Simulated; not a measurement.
# λ, α²F and ρ(T) of AlPt (P2_13)

Question: is the lattice of AlPt (P2_13) stable, and if so, what are its coupling constant and resistivity?

Calculated with an electronic-structure code; DFT LDA, scalar-relativistic, plane waves, PAW; PAW set soft_1.

The experiments to compare with:

For PtAl (Czochralski-grown single crystal), “Ultrafast Carrier Relaxation and Second Harmonic Generation in a Higher-Fold Weyl Fermionic System PtAl” (2023, arxiv:2310.04717) gives, by low-temperature heat capacity: Sommerfeld coefficient γ (electronic specific heat coefficient) 0.86 mJ/(mol K²).

## Step 1: The structure

Symmetry: P2_13, No. 198, cubic system. Conventional cell: a = 4.879 Å, b = 4.879 Å, c = 4.879 Å, α = 90.00°, β = 90.00°, γ = 90.00°. Nearest to Al lie 7 Pt at 2.60 to 2.63 Å. Nearest to Pt lie 7 Al at 2.60 to 2.63 Å. Farther neighbours are not listed.

## Step 2: Relaxing cell and atoms

Lattice constant and positions set the bands and the force constants, so the cell is relaxed first.

Contents of input.yaml:

```yaml
crystal:
  lattice:
    - [4.87893207, 0.0, 0.0]
    - [0.0, 4.87893207, 0.0]
    - [0.0, 0.0, 4.87893207]
  atoms:
    - { symbol: Al, position: [0.8440321, 0.8440321, 0.8440321] }
    - { symbol: Al, position: [0.6559679, 0.1559679, 0.3440321] }
    - { symbol: Al, position: [0.3440321, 0.6559679, 0.1559679] }
    - { symbol: Al, position: [0.1559679, 0.3440321, 0.6559679] }
    - { symbol: Pt, position: [0.15506306, 0.15506306, 0.15506306] }
    - { symbol: Pt, position: [0.34493694, 0.84493694, 0.65506306] }
    - { symbol: Pt, position: [0.65506306, 0.34493694, 0.84493694] }
    - { symbol: Pt, position: [0.84493694, 0.65506306, 0.34493694] }
kpoints:
  mp_grid: { grid: [6, 6, 6] }
hamiltonian:
  xc: lda
  pseudopotentials: { kind: paw, paw: { folder: soft_1 }, xc_functional: pbe }
scf:
  occupations: { method: gaussian, width: 0.1 }
output:
  forces: true
  stress: true
  eigenvalues: true
relax:
  adjacent_minimum: "off"
  f_tol: 0.005
  max_steps: 80
  cell: { stress_tol: 0.05 }
```

Command:

```sh
$ dft run input.yaml --threads 8 --pin off --max-ram 20480MiB --backend cpu --events-out ev --progress --plain --runs-dir out
```

Numbers of over 12 decimals in the logs are rounded to 6 here.

What it wrote:

```text
Engine: dft, aarch64-unknown-linux-gnu
Pseudopotentials: kind: paw
Pseudopotential: Al, paw, valence charge 3, recommended cutoff 420 eV (normal), soft_1/Al.paw
Pseudopotential: Pt, paw, valence charge 18, recommended cutoff 420 eV (normal), soft_1/Pt.paw
Functional definition: SPW92
  exchange = slater_x
  correlation = pw_c
Crystal: 8 atoms, lattice volume = 116.138 Å³
Basis set: ecut = 420 eV, 2301 PW (Γ)
Bands: 51, of which v1, the nominal top of the filled ones, is band 42 counted from 1 (41 counted from 0)
Symmetry: 12 space group operations
Space group: P213 (ITA 198), of the structure as read, at distance tolerance 4.9e-5 Å
k-points: 24 of 216 (time reversal used)
Non-local potential: Al, projectors of the file, l = 0: 2, l = 1: 2, l = 2: 1
Non-local potential: Pt, projectors of the file, l = 0: 3, l = 1: 2, l = 2: 2, l = 3: 1
PAW form: soft (Blöchl's): semilocal exchange-correlation on the pseudo side does not see the compensation charge
PAW frozen core: Al, regenerated for the run's functional, and the local potential with it (the file was generated under x = pbe(κ = 0.804, μ = 0.219515), c = pbe(β = 0.066725))
PAW frozen core: Pt, regenerated for the run's functional, and the local potential with it (the file was generated under x = pbe(κ = 0.804, μ = 0.219515), c = pbe(β = 0.066725))
PAW one-centre angular grid: Al, 110 points (default); XC on 64 Gauss nodes
PAW one-centre angular grid: Pt, 590 points (default); XC on 64 Gauss nodes
Initial density: superposition of atomic densities (chi_scale 0.1, normalization cell, long waves kept (reshape's long-wave potential 0.00 eV rms))
Initial wavefunctions: pseudopotential atomic-orbital guess
Functional: x = slater, c = lda
SCF iter   1: F=—  HF=-51049.200712 eV  |F-HF|=—  |Δ(HF+E_count)|=         —  Δρ=1.05e-1  dr2=1.60e1  ethr=3.10e-3  ⟨swp⟩=7.3  Hψ=4780  notcnv=0  defer=3
preconditioner: auto → Resta (q_TF=auto, 2.585 Å⁻¹)  ε∞=11.4  [insulator: Δε(μ)=0.168 eV  Ē_g=7.696 eV  σ=0.100 eV  W_gap=0.68  n_scr=32 (ndim 8)  ℏωp=24.8 eV  f_vac=0.000  D(μ)=0.67/eV (n_scr^D=0)  ε∞_Penn≈11.4]
SCF iter   2: F=—  HF=-51045.804623 eV  |F-HF|=—  |Δ(HF+E_count)|=    3.40e0  Δρ=4.36e-2  dr2=2.53e0  ethr=3.10e-3  ⟨swp⟩=2.3  Hψ=2128  notcnv=0  defer=64
SCF iter   3: F=—  HF=-51045.189388 eV  |F-HF|=—  |Δ(HF+E_count)|=   6.15e-1  Δρ=8.05e-3  dr2=4.09e-2  ethr=3.01e-3  ⟨swp⟩=2.0  Hψ=1820  notcnv=0  defer=64
SCF iter   4: F=—  HF=-51045.180604 eV  |F-HF|=—  |Δ(HF+E_count)|=   8.78e-3  Δρ=8.67e-4  dr2=6.72e-4  ethr=4.87e-5  ⟨swp⟩=2.4  Hψ=2331  notcnv=0  defer=62
SCF iter   5: F=—  HF=-51045.180390 eV  |F-HF|=—  |Δ(HF+E_count)|=   2.14e-4  Δρ=1.55e-4  dr2=2.46e-5  ethr=8.00e-7  ⟨swp⟩=2.5  Hψ=1980  notcnv=0  defer=62
SCF iter   6: F=—  HF=-51045.180360 eV  |F-HF|=—  |Δ(HF+E_count)|=   2.94e-5  Δρ=2.16e-5  dr2=4.31e-7  ethr=2.93e-8  ⟨swp⟩=2.8  Hψ=1783  notcnv=0  defer=62
SCF iter   7: F=-51045.180360 eV  HF=-51045.180360 eV  |F-HF|=9.98e-9  |Δ(HF+E_count)|=   1.44e-7  Δρ=4.07e-6  dr2=1.83e-8  ethr=1.19e-10  ⟨swp⟩=10.6  Hψ=5180  notcnv=0
SCF 1 converged in 7 iterations: F = -51045.180360 eV  dr2 = 1.83e-8
  greatest PAW one-centre occupation: 1.000 electrons in one spin orbital (limit 2), on the Pt atom at site 6 (counted from 0), in its partial waves of l = 0
relax step   1: F+E_penalty+E_count = -51045.18036007 eV  Δ(F+E_penalty+E_count) = +0.000e0 eV  max|allowed force component| = 1.759e-2 eV/Å  Δτ_max = 0.0000 Å  P = -5.578 GPa  Ω = 116.138 Å³  (7 SCF iters, dr2 threshold 1.00e-7 eV, accepted)
Crystal: 8 atoms, lattice volume = 110.966 Å³
Basis set: ecut = 420 eV, 2109 PW (Γ)
Initial density: handed on by an earlier stage of this run
Initial wavefunctions: those handed on with the density
iter 1 solved again at ethr=6.36e-5 eV; its pass at ethr=3.10e-3 eV (dr2=5.34e-2 eV) is discarded
SCF iter   1: F=—  HF=-51045.231125 eV  |F-HF|=—  |Δ(HF+E_count)|=         —  Δρ=5.84e-3  dr2=5.61e-2  ethr=6.36e-5  ⟨swp⟩=1.4  Hψ=5483  notcnv=0
preconditioner: auto → Resta (q_TF=auto, 2.605 Å⁻¹)  ε∞=10.2  [insulator: Δε(μ)=0.313 eV  Ē_g=8.388 eV  σ=0.100 eV  W_gap=0.73  n_scr=26 (ndim 8)  ℏωp=25.4 eV  f_vac=0.000  D(μ)=1.66/eV (n_scr^D=6)  ε∞_Penn≈10.2]
SCF iter   2: F=—  HF=-51045.218591 eV  |F-HF|=—  |Δ(HF+E_count)|=   1.25e-2  Δρ=2.88e-3  dr2=1.28e-2  ethr=6.36e-5  ⟨swp⟩=1.0  Hψ=1224  notcnv=0
SCF iter   3: F=—  HF=-51045.215294 eV  |F-HF|=—  |Δ(HF+E_count)|=   3.30e-3  Δρ=4.74e-4  dr2=1.97e-4  ethr=1.53e-5  ⟨swp⟩=2.5  Hψ=1807  notcnv=0
SCF iter   4: F=—  HF=-51045.215237 eV  |F-HF|=—  |Δ(HF+E_count)|=   5.71e-5  Δρ=9.63e-5  dr2=1.73e-5  ethr=2.34e-7  ⟨swp⟩=2.3  Hψ=2053  notcnv=0
SCF iter   5: F=—  HF=-51045.215233 eV  |F-HF|=—  |Δ(HF+E_count)|=   4.08e-6  Δρ=3.54e-5  dr2=1.46e-6  ethr=2.06e-8  ⟨swp⟩=2.0  Hψ=1850  notcnv=0
SCF iter   6: F=-51045.215233 eV  HF=-51045.215233 eV  |F-HF|=1.16e-8  |Δ(HF+E_count)|=   4.24e-7  Δρ=4.20e-6  dr2=1.73e-8  ethr=9.52e-10  ⟨swp⟩=7.0  Hψ=4786  notcnv=0
SCF 2 converged in 6 iterations: F = -51045.215233 eV  dr2 = 1.73e-8
  greatest PAW one-centre occupation: 1.000 electrons in one spin orbital (limit 2), on the Pt atom at site 7 (counted from 0), in its partial waves of l = 0
relax step   2: F+E_penalty+E_count = -51045.21523273 eV  Δ(F+E_penalty+E_count) = -3.487e-2 eV  max|allowed force component| = 7.868e-4 eV/Å  Δτ_max = 0.0051 Å  P = +3.919 GPa  Ω = 110.966 Å³  energy of the carried Pulay correction = +1.190e-3 eV  (6 SCF iters, dr2 threshold 8.00e-7 eV, accepted)
Crystal: 8 atoms, lattice volume = 113.043 Å³
Basis set: ecut = 420 eV, 2205 PW (Γ)
iter 1 solved again at ethr=1.04e-5 eV; its pass at ethr=3.10e-3 eV (dr2=8.75e-3 eV) is discarded
SCF iter   1: F=—  HF=-51045.241196 eV  |F-HF|=—  |Δ(HF+E_count)|=         —  Δρ=2.39e-3  dr2=9.79e-3  ethr=1.04e-5  ⟨swp⟩=1.3  Hψ=5360  notcnv=0
preconditioner: auto → Resta (q_TF=auto, 2.597 Å⁻¹)  ε∞=10.3  [insulator: Δε(μ)=0.247 eV  Ē_g=8.279 eV  σ=0.100 eV  W_gap=0.71  n_scr=26 (ndim 8)  ℏωp=25.2 eV  f_vac=0.000  D(μ)=1.60/eV (n_scr^D=6)  ε∞_Penn≈10.3]
SCF iter   2: F=—  HF=-51045.238638 eV  |F-HF|=—  |Δ(HF+E_count)|=   2.56e-3  Δρ=8.98e-4  dr2=6.92e-4  ethr=1.04e-5  ⟨swp⟩=2.0  Hψ=1683  notcnv=0
SCF iter   3: F=—  HF=-51045.238453 eV  |F-HF|=—  |Δ(HF+E_count)|=   1.85e-4  Δρ=3.66e-4  dr2=1.03e-4  ethr=8.23e-7  ⟨swp⟩=2.3  Hψ=1832  notcnv=0
SCF iter   4: F=—  HF=-51045.238424 eV  |F-HF|=—  |Δ(HF+E_count)|=   2.92e-5  Δρ=3.56e-5  dr2=1.53e-6  ethr=1.22e-7  ⟨swp⟩=2.1  Hψ=1909  notcnv=0
SCF iter   5: F=-51045.238423 eV  HF=-51045.238423 eV  |F-HF|=1.87e-8  |Δ(HF+E_count)|=   4.38e-7  Δρ=7.34e-6  dr2=3.86e-8  ethr=9.52e-10  ⟨swp⟩=6.8  Hψ=5030  notcnv=0
SCF 3 converged in 5 iterations: F = -51045.238423 eV  dr2 = 3.86e-8
  greatest PAW one-centre occupation: 1.000 electrons in one spin orbital (limit 2), on the Pt atom at site 4 (counted from 0), in its partial waves of l = 0
relax step   3: F+E_penalty+E_count = -51045.23842328 eV  Δ(F+E_penalty+E_count) = -2.319e-2 eV  max|allowed force component| = 6.049e-3 eV/Å  Δτ_max = 0.0016 Å  P = -0.193 GPa  Ω = 113.043 Å³  energy of the carried Pulay correction = +7.059e-4 eV  (5 SCF iters, dr2 threshold 8.00e-7 eV, accepted)
[...]
relax step   4: F+E_penalty+E_count = -51045.23852729 eV  Δ(F+E_penalty+E_count) = -1.040e-4 eV  max|allowed force component| = 3.536e-3 eV/Å  Δτ_max = 0.0023 Å  P = -0.037 GPa  Ω = 112.963 Å³  energy of the carried Pulay correction = +7.243e-4 eV  (6 SCF iters, dr2 threshold 9.30e-8 eV, accepted)
Initial wavefunctions: pseudopotential atomic-orbital guess (no wavefunctions were taken with the density)
iter 1 solved again at ethr=7.65e-8 eV; its pass at ethr=3.10e-3 eV (dr2=6.43e-5 eV) is discarded
SCF iter   1: F=—  HF=-51045.237859 eV  |F-HF|=—  |Δ(HF+E_count)|=         —  Δρ=4.16e-5  dr2=3.18e-7  ethr=7.65e-8  ⟨swp⟩=3.0  Hψ=7765  notcnv=0
SCF iter   2: F=—  HF=-51045.237862 eV  |F-HF|=—  |Δ(HF+E_count)|=   3.53e-6  Δρ=2.14e-5  dr2=7.49e-8  ethr=3.79e-10  ⟨swp⟩=2.5  Hψ=2095  notcnv=0
SCF iter   3: F=—  HF=-51045.237862 eV  |F-HF|=—  |Δ(HF+E_count)|=   1.25e-8  Δρ=1.70e-6  dr2=5.62e-10  ethr=8.92e-11  ⟨swp⟩=3.0  Hψ=2227  notcnv=0
iter 4 did not close the SCF: its close was put off for the readings that it lacked (scf_convergence_deferred on its scf_iter line)
SCF iter   4: F=-51045.237862 eV  HF=-51045.237862 eV  |F-HF|=2.18e-11  |Δ(HF+E_count)|=  1.89e-10  Δρ=7.34e-8  dr2=2.66e-12  ethr=1.00e-12  ⟨swp⟩=2.0  Hψ=2215  notcnv=0
iter 5 did not close the SCF: its close was put off for the readings that it lacked (scf_convergence_deferred on its scf_iter line)
SCF iter   5: F=-51045.237862 eV  HF=-51045.237862 eV  |F-HF|=1.46e-11  |Δ(HF+E_count)|=  7.28e-12  Δρ=1.17e-8  dr2=1.90e-13  ethr=1.00e-12  ⟨swp⟩=1.0  Hψ=1224  notcnv=0
iter 6 did not close the SCF: its close was put off for the readings that it lacked (scf_convergence_deferred on its scf_iter line)
SCF iter   6: F=-51045.237862 eV  HF=-51045.237862 eV  |F-HF|=7.28e-12  |Δ(HF+E_count)|=  2.18e-11  Δρ=2.64e-9  dr2=1.02e-14  ethr=1.00e-12  ⟨swp⟩=1.0  Hψ=1224  notcnv=0
iter 7 did not close the SCF: its close was put off for the readings that it lacked (scf_convergence_deferred on its scf_iter line)
SCF iter   7: F=-51045.237862 eV  HF=-51045.237862 eV  |F-HF|=1.46e-11  |Δ(HF+E_count)|=  1.46e-11  Δρ=4.69e-10  dr2=2.47e-16  ethr=1.00e-12  ⟨swp⟩=1.0  Hψ=1224  notcnv=0
SCF iter   8: F=-51045.237862 eV  HF=-51045.237862 eV  |F-HF|=0.00e0  |Δ(HF+E_count)|=  7.28e-12  Δρ=1.18e-10  dr2=1.68e-17  ethr=1.00e-12  ⟨swp⟩=1.2  Hψ=2614  notcnv=0
SCF 5 converged in 8 iterations: F = -51045.237862 eV  dr2 = 1.68e-17
relax step   5: F+E_penalty+E_count = -51045.23786243 eV  Δ(F+E_penalty+E_count) = +6.649e-4 eV  max|allowed force component| = 3.543e-3 eV/Å  Δτ_max = 0.0000 Å  P = -0.038 GPa  Ω = 112.963 Å³  stress off target by 3.80e-2 GPa  SCF on the basis re-selected at this cell (its energy is not comparable with the rows above)  (8 SCF iters)
basis re-selected at this cell: Δ(F+E_penalty+E_count) = +6.649e-4 eV, ΔP = -0.000 GPa vs the last step (what re-selecting the basis moved, of the pressure what is left beyond the Pulay correction that the steps carried, after the strain that the cell walked since its last selection, with what the two solves' SCF thresholds leave and, on support functions, any second-order correction that the steps lacked; it is no m [...]
SCF converged after 8 iterations
Free energy (F): -51045.237862 eV
Harris-Foulkes:  -51045.237862 eV  (|F-HF|=0.00e0)
Internal energy: -51045.229796 eV  (E = F + TS)
E sigma→0 (E₀):  -51045.233829 eV
Entropy (-TS):   -0.008066 eV (-1.008 meV/atom)
Fermi energy:    17.085611 eV
--- Per-component energies (eV) ---
  E_band       = -856.647429
  E_kinetic    = 2499.949694
  E_local      = -8430.261910  (includes V_loc(G=0)·N_el)
  E_nonlocal   = 883.679322
  E_hartree    = 3360.721668
  E_xc         = -1085.142217
  E_vxc        = -1217.310903  (∫ρ·V_xc dr)
  E_paw        = -38610.062839  (= ΣΔE_a)
  E_vpaw       = -1314.151155  (= ΣTr[D̂ρ^β])
  E_aug_tail   = 0.004188  (compensation charges beyond the density's cutoff)
  E_ewald      = -9666.196200
  E_core_change = 2.078499  (= ΣΔE_core)
  E_smearing   = -0.008066  (= −TS)
  E_closure    = 0.000000  (closes the sum)
  Σ components = -51045.237862   (vs F -51045.237862, Δ=0.00e0)
--- Forces (eV/Å), atoms counted from 1 ---
  atom   1  Al     0.00109598     0.00109598     0.00109598
  atom   2  Al    -0.00109598    -0.00109598     0.00109598
  atom   3  Al     0.00109598    -0.00109598    -0.00109598
  atom   4  Al    -0.00109598     0.00109598    -0.00109598
  atom   5  Pt     0.00354332     0.00354332     0.00354332
  atom   6  Pt    -0.00354332    -0.00354332     0.00354332
  atom   7  Pt     0.00354332    -0.00354332    -0.00354332
  atom   8  Pt    -0.00354332     0.00354332    -0.00354332
  max |Σ_I F_I| component: 5.90e-17 eV/Å
--- Stress (GPa, compression-positive) ---
       -0.037970       0.000000       0.000000
        0.000000      -0.037970       0.000000
        0.000000       0.000000      -0.037970
  P = ⅓ Tr σ = -0.0380 GPa (-0.380 kbar)
--- Band table (eV; the first three rows and the last of 24) ---
  k-point 0: bands = [... 38 lower, 15.2726, 15.2726, 16.8585, 16.8585, 16.8585, 21.3417, 21.3417, 21.3417, ... 5 higher]
  k-point 1: bands = [... 38 lower, 15.2530, 15.7653, 16.4413, 16.6814, 18.0234, 20.0814, 20.4754, 20.7040, ... 5 higher]
  k-point 2: bands = [... 38 lower, 15.3471, 15.5737, 16.2494, 16.7516, 18.2713, 19.2515, 19.9869, 20.0655, ... 5 higher]
  k-point 23: bands = [... 38 lower, 14.4970, 14.4970, 16.2458, 16.2458, 16.2458, 16.2458, 23.6282, 23.6282, ... 5 higher]
--- Relaxed structure (4 steps of the walk, 4 accepted, 1 SCFs on fresh bases) ---
  F+E_penalty+E_count = -51045.23786243 eV   max|allowed force component| = 3.543e-3 eV/Å   (the final SCF, on the basis selected at the relaxed cell)
  cell:  # Å, volume = 112.9629 Å³
    - [4.834059, 0, 0]
    - [0, 4.834059, 0]
    - [0, 0, 4.834059]
  atoms:
    - { symbol: Al, position: [0.844025, 0.844025, 0.844025] }
    - { symbol: Al, position: [0.655975, 0.155975, 0.344025] }
    - { symbol: Al, position: [0.344025, 0.655975, 0.155975] }
    - { symbol: Al, position: [0.155975, 0.344025, 0.655975] }
    - { symbol: Pt, position: [0.154371, 0.154371, 0.154371] }
    - { symbol: Pt, position: [0.345629, 0.845629, 0.654371] }
    - { symbol: Pt, position: [0.654371, 0.345629, 0.845629] }
    - { symbol: Pt, position: [0.845629, 0.654371, 0.345629] }
```

Run time: 9.1 s. Hardware: 8 threads of Arm Neoverse V2, shared host; peak memory 0.59 GiB.

Relaxation path:

```tsv
step	energy less that of the first step (eV)	largest force component (eV/Å)	pressure (GPa)	volume (Å³)
1	0.0000	0.0176	-5.58	116.14
2	-0.0349	0.0008	3.92	110.97
3	-0.0581	0.0060	-0.19	113.04
4	-0.0582	0.0035	-0.04	112.96
5*	-0.0575	0.0035	-0.04	112.96
```

Relaxation steps marked * repeat the geometry before them on a plane-wave basis chosen anew for their cell, so energy and pressure can jump there.

The run keeps the 12 symmetry operations that it works with, so distortions that break them were not tested.

```tsv
conventional cell, symmetrised	before	after	change
a (Å)	4.879	4.834	-0.9 %
b (Å)	4.879	4.834	-0.9 %
c (Å)	4.879	4.834	-0.9 %
volume (Å³/atom)	14.52	14.12	-2.7 %
```

This step gave:

```yaml
pressure: -0.03797 GPa
volume_per_atom: 14.12 Å³/atom
metallic_on_mesh: yes
gap_on_the_k_mesh: 0 eV
```

The largest force is now 0.0035 eV/Å and the largest stress component 0.038 GPa.

## Step 3: Relaxing tightly for phonons

Residual forces and stress shift phonon frequencies, so the cell is relaxed again, with tight thresholds and the mesh and smearing of this input.

Contents of input.yaml:

```yaml
crystal:
  lattice:
    - [4.8340591091, 0.0, 0.0]
    - [0.0, 4.8340591091, 0.0]
    - [0.0, 0.0, 4.8340591091]
  atoms:
    - { symbol: Al, position: [0.8440245604, 0.8440245604, 0.8440245604] }
    - { symbol: Al, position: [0.6559754396, 0.1559754396, 0.3440245604] }
    - { symbol: Al, position: [0.3440245604, 0.6559754396, 0.1559754396] }
    - { symbol: Al, position: [0.1559754396, 0.3440245604, 0.6559754396] }
    - { symbol: Pt, position: [0.1543708508, 0.1543708508, 0.1543708508] }
    - { symbol: Pt, position: [0.3456291492, 0.8456291492, 0.6543708508] }
    - { symbol: Pt, position: [0.6543708508, 0.3456291492, 0.8456291492] }
    - { symbol: Pt, position: [0.8456291492, 0.6543708508, 0.3456291492] }
kpoints:
  mp_grid: { grid: [6, 6, 6] }
hamiltonian:
  xc: lda
  pseudopotentials: { kind: paw, paw: { folder: soft_1 }, xc_functional: pbe }
scf:
  occupations: { method: methfessel_paxton, width: 0.2 }
output:
  forces: true
  stress: true
  eigenvalues: true
relax:
  adjacent_minimum: "off"
  f_tol: 0.001
  max_steps: 60
  cell: { stress_tol: 0.01 }
```

What it wrote:

```text
[the first part of the log is left out]
  atom   2  Al    -0.00031699    -0.00031699     0.00031699
  atom   3  Al     0.00031699    -0.00031699    -0.00031699
  atom   4  Al    -0.00031699     0.00031699    -0.00031699
  atom   5  Pt     0.00063642     0.00063642     0.00063642
  atom   6  Pt    -0.00063642    -0.00063642     0.00063642
  atom   7  Pt     0.00063642    -0.00063642    -0.00063642
  atom   8  Pt    -0.00063642     0.00063642    -0.00063642
  max |Σ_I F_I| component: 6.25e-17 eV/Å
--- Stress (GPa, compression-positive) ---
[...]
cell:  # Å, volume = 112.9330 Å³
    - [4.833633, 0, 0]
    - [0, 4.833633, 0]
    - [0, 0, 4.833633]
  atoms:
    - { symbol: Al, position: [0.844038, 0.844038, 0.844038] }
    - { symbol: Al, position: [0.655962, 0.155962, 0.344038] }
    - { symbol: Al, position: [0.344038, 0.655962, 0.155962] }
    - { symbol: Al, position: [0.155962, 0.344038, 0.655962] }
    - { symbol: Pt, position: [0.154447, 0.154447, 0.154447] }
    - { symbol: Pt, position: [0.345553, 0.845553, 0.654447] }
    - { symbol: Pt, position: [0.654447, 0.345553, 0.845553] }
    - { symbol: Pt, position: [0.845553, 0.654447, 0.345553] }
[key lines of the parts left out:]
P = ⅓ Tr σ = 0.0087 GPa (0.087 kbar)
```

It took 6.4 s on 8 threads; peak memory 0.58 GiB.

Little changed from the start: no atom moved by 0.005 Å and no cell edge by 0.1 %.

Numbers from this step:

```
pressure : 0.008710 GPa
```

The largest force is now 6.4e-4 eV/Å and the largest stress component 0.0087 GPa, small enough for phonons.

[end of part 1 of 4]

[Logs are printed without paths, hosts, clocks, repeated set-up lines and the standing remarks that a program may print on its own settings, such as how far it seeks lower states.]

[Hosts, paths, dates, database ids (printed as entryN), source tags and the programs' standing remarks are cut or masked in the printed files.]
